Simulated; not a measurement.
# Optical response of a layer of TiS2 (model structure), part 2 of 2

Wanted: the polarisability per area and the absorbance of a TiS2 (model structure) sheet. The cell was made here by substitution or stacking, whether or not such a phase is known.

DFT, PBE, plane-wave PAW, default files, scalar-relativistic, independent-particle optical response without local fields.

So far. Step 3 (Ground state and bands): The gap, 0.06 eV, is so small that the occupations stay smeared, and the carriers that the smearing makes get a Drude term.

## 3. Ground state and bands (continued)

Level of this step: DFT, PBE, plane-wave PAW, default files, scalar-relativistic, ground state.

The electronic bands at the labelled points (eV, zero at the Fermi level; v1 is the highest filled band, c1 the lowest empty one):

```tsv
point	v4	v3	v2	v1	c1	c2	c3	c4
Γ	-2.77	-1.42	0.01	0.01	0.44	0.44	1.08	3.60
halfway	-2.89	-2.62	-1.21	-1.05	0.38	1.46	1.70	2.89
M	-2.84	-2.73	-1.93	-1.40	0.06	1.47	1.86	3.58
halfway	-2.94	-2.80	-2.35	-2.02	0.73	1.54	1.72	3.07
K	-4.03	-2.65	-2.40	-2.40	1.12	1.60	1.60	3.20
halfway	-3.22	-2.49	-2.03	-1.08	0.78	1.28	1.80	2.82
Γ	-2.77	-1.42	0.01	0.01	0.44	0.44	1.08	3.60
```

## 4. Spectrum

With the density converged, the vertical transitions are summed over the zone.

This step: DFT, PBE, plane-wave PAW, default files, scalar-relativistic, independent-particle optical response without local fields.

Contents of input.yaml:

```yaml
crystal:
  lattice:
    - [3.4116553652, 0.0, 0.0]
    - [-1.7058276826, 2.9545802152, 0.0]
    - [0.0, 0.0, 17.84]
  atoms:
    - { symbol: Ti, position: [0.3333333333, 0.6666666667, 0.5] }
    - { symbol: S, position: [0.0, 0.0, 0.5796865468] }
    - { symbol: S, position: [0.6666666667, 0.3333333333, 0.4203134532] }
kpoints:
  mp_grid: { grid: [12, 12, 1] }
scf:
  occupations: { method: fermi_dirac, width: 0.05 }
hamiltonian:
  xc: pbe
  pseudopotentials: { kind: paw }
output:
  optics:
    e_range: [0, 12]
    de: 0.05
    sigma: 0.15
    drude_damping: 0.1
    nscf_kmesh: { grid: [21, 21, 1] }
    bands: { spectra_wanted_up_to: 12 }
```

Started as:

```sh
dft run input.yaml --threads 4 --pin off --max-ram 8192MiB --backend cpu --events-out ev --progress --plain --runs-dir out
```

Numbers of over 12 decimals in the logs are rounded to 6 here.

The log of the run:

```text
[...]
Crystal: 3 atoms, lattice volume = 179.827 Å³
Basis set: ecut = 420 eV, 3527 PW (Γ)
Bands: 16, of which v1, the nominal top of the filled ones, is band 12 counted from 1 (11 counted from 0)
Symmetry: 12 space group operations
[...]
k-points: 19 of 144
[...]
SCF iter   1: F=—  HF=-4307.693406 eV  |F-HF|=—  |Δ(HF+E_count)|=         —  Δρ=1.85e-3  dr2=1.27e-2  ethr=1.77e-3  ⟨swp⟩=8.2  Hψ=1956  notcnv=0
[...]
SCF iter   9: F=-4307.693811 eV  HF=-4307.693811 eV  |F-HF|=9.09e-13  |Δ(HF+E_count)|=  4.72e-10  Δρ=2.07e-8  dr2=9.51e-13  ethr=1.00e-12  ⟨swp⟩=3.8  Hψ=922  notcnv=0
SCF 1 converged in 9 iterations: F = -4307.693811 eV  dr2 = 9.51e-13
[...]
WARN: output.optics: on 4 of the rows wanted, those up to 12.000 eV, the energy-loss function is not bounded in the bands left out, and is left empty along some axis. In full: what the bands over the 45 summed would add to eps1, eps2 and the energy-loss function is held between a lower and an upper bound (7 Lanczos steps). eps1, eps2 and their loss function (loss_summed_bands) are given on every row as the summed ban [...]
SCF converged after 9 iterations
Free energy (F): -4307.693811 eV
[...]
Internal energy: -4307.690222 eV  (E = F + TS)
E sigma→0 (E₀):  -4307.692017 eV
Entropy (-TS):   -0.003589 eV (-1.196 meV/atom)
Fermi energy:    -1.455122 eV
[...]
--- Band table (eV; the first three rows and the last of 19) ---
  k-point 0: bands = [... 8 lower, -4.2102, -2.8635, -1.4357, -1.4357, -1.0045, -1.0045, -0.3679, 2.1568]
  k-point 1: bands = [... 8 lower, -4.1815, -2.6579, -2.1316, -1.8310, -0.8353, -0.6250, -0.2092, 1.8632]
  k-point 2: bands = [... 8 lower, -4.1144, -3.2456, -2.4107, -2.3113, -0.8958, -0.2084, 0.0641, 1.4432]
  k-point 18: bands = [... 8 lower, -5.4702, -4.0887, -3.8464, -3.8464, -0.3257, 0.1524, 0.1524, 1.7555]
```

The job ended after 28 s (4 threads of Arm Neoverse V1, shared host; peak memory 1.4 GiB; 1.8 min of CPU time).

Numbers from this step:

| Quantity | Value |
| --- | --- |
| strongest absorbance peak | 1.601 eV |
| peak absorbance | 16.61 % |
| bands summed | 45 |
| spectra valid up to | 17.49 eV |
| program's estimate of the k-sum error in Im epsilon | 0.01 % |
| electrons in the f-sum | 16.97 |

The absorbance of the free sheet, E ∥ x or y has structure finer than the step of the table below, so its rows give means over 0.5 eV, whole bins alone (the curve runs from 0.3 to 12 eV). Peaks (eV: height): 1.60: 16.6, 3.90: 15.8, 7.95: 7.35, 10.35: 15.3.

The absorbance of the free sheet, E ∥ x or y by photon energy; means over each step:

```tsv
photon energy (eV)	absorbance of the free sheet, E ∥ x or y (%)
1.0	3.95
1.5	12.1
2.0	6.77
2.5	3.16
3.0	5.57
3.5	8.23
4.0	14.6
4.5	12.6
5.0	11.7
5.5	8.98
6.0	5.92
6.5	4.72
7.0	2.76
7.5	2.76
8.0	6.32
8.5	5.32
9.0	8.69
9.5	10.3
10.0	13.1
10.5	14.1
11.0	12.5
11.5	10.7
```

The Im polarisability per area, E ∥ x or y has structure finer than the step of the table below, so its rows give means over 0.5 eV, whole bins alone (the curve runs from 0.3 to 12 eV). Peaks (eV: height): 1.60: 19.7, 3.90: 7.60, 10.35: 2.76.

Im polarisability per area, E ∥ x or y against photon energy; means over each step:

```tsv
photon energy (eV)	Im polarisability per area, E ∥ x or y (Å)
1.0	6.45
1.5	14.4
2.0	5.96
2.5	2.07
3.0	3.08
3.5	4.03
4.0	6.76
4.5	5.08
5.0	4.19
5.5	2.83
6.0	1.67
6.5	1.20
7.0	0.643
7.5	0.594
8.0	1.33
8.5	1.04
9.0	1.67
9.5	1.90
10.0	2.37
10.5	2.47
11.0	2.06
11.5	1.65
```

Table of Re polarisability per area, E ∥ x or y by photon energy:

```tsv
photon energy (eV)	Re polarisability per area, E ∥ x or y (Å)
0.50	11.3
0.75	9.58
1.00	9.09
1.25	10.7
1.50	10.1
1.75	-5.28
2.00	-3.36
2.25	-1.24
2.50	0.483
2.75	2.48
3.00	2.50
3.25	2.81
3.50	3.02
3.75	4.25
4.00	0.477
4.25	-0.410
4.50	-0.954
4.75	-1.13
5.00	-1.55
5.25	-2.07
5.50	-1.95
5.75	-1.96
6.00	-2.02
6.25	-1.31
6.50	-0.940
6.75	-1.19
7.00	-0.772
7.25	-0.299
7.50	0.250
7.75	0.714
8.00	0.0446
8.25	0.120
8.50	0.403
8.75	0.731
9.00	0.898
9.25	0.420
9.50	0.448
9.75	0.500
10.00	0.304
10.25	0.0101
10.50	-0.727
10.75	-0.684
11.00	-0.987
11.25	-0.991
11.50	-1.01
11.75	-0.930
12.00	-0.890
```

## 5. Outcome

```json
{"gap on the path": "0.0552 eV", "least direct gap on the path": "0.434 eV", "strongest absorbance peak": "1.60 eV", "peak absorbance": "16.6 %"}
```

**Reading.** At this level (PBE, independent particles) the TiS2 sheet is metallic or nearly so and absorbs 4.0 % of green light at normal incidence. In the base run the highest peak of the absorbance, the carriers’ rise at the lowest energies apart, is 16.6 % of normally incident light, at 1.60 eV (E ∥ x, up to 12 eV). The carriers' damping of 0.1 eV is typed, not computed; it shapes the response at the lowest energies. The run has no spin polarisation; magnetic order or correlation, untested here, could change the spectrum. In the base run the cell is 17.8 Å high, and the in-plane polarisability is (ε − 1) times that height over 4π; a run in another cell uses its own height. The gap is so small that the smearing puts carriers across it; at a true gap they would be absent, and excitons are missing too. The Fermi-Dirac width of 0.05 eV acts as an electron temperature of 580 K in the carriers' term.

[Logs are printed without paths, hosts, clocks, repeated set-up lines and the standing remarks that a program may print on its own settings, such as how far it seeks lower states.]

[Hosts, paths, dates, database ids (printed as entryN), source tags and the programs' standing remarks are cut or masked in the printed files.]
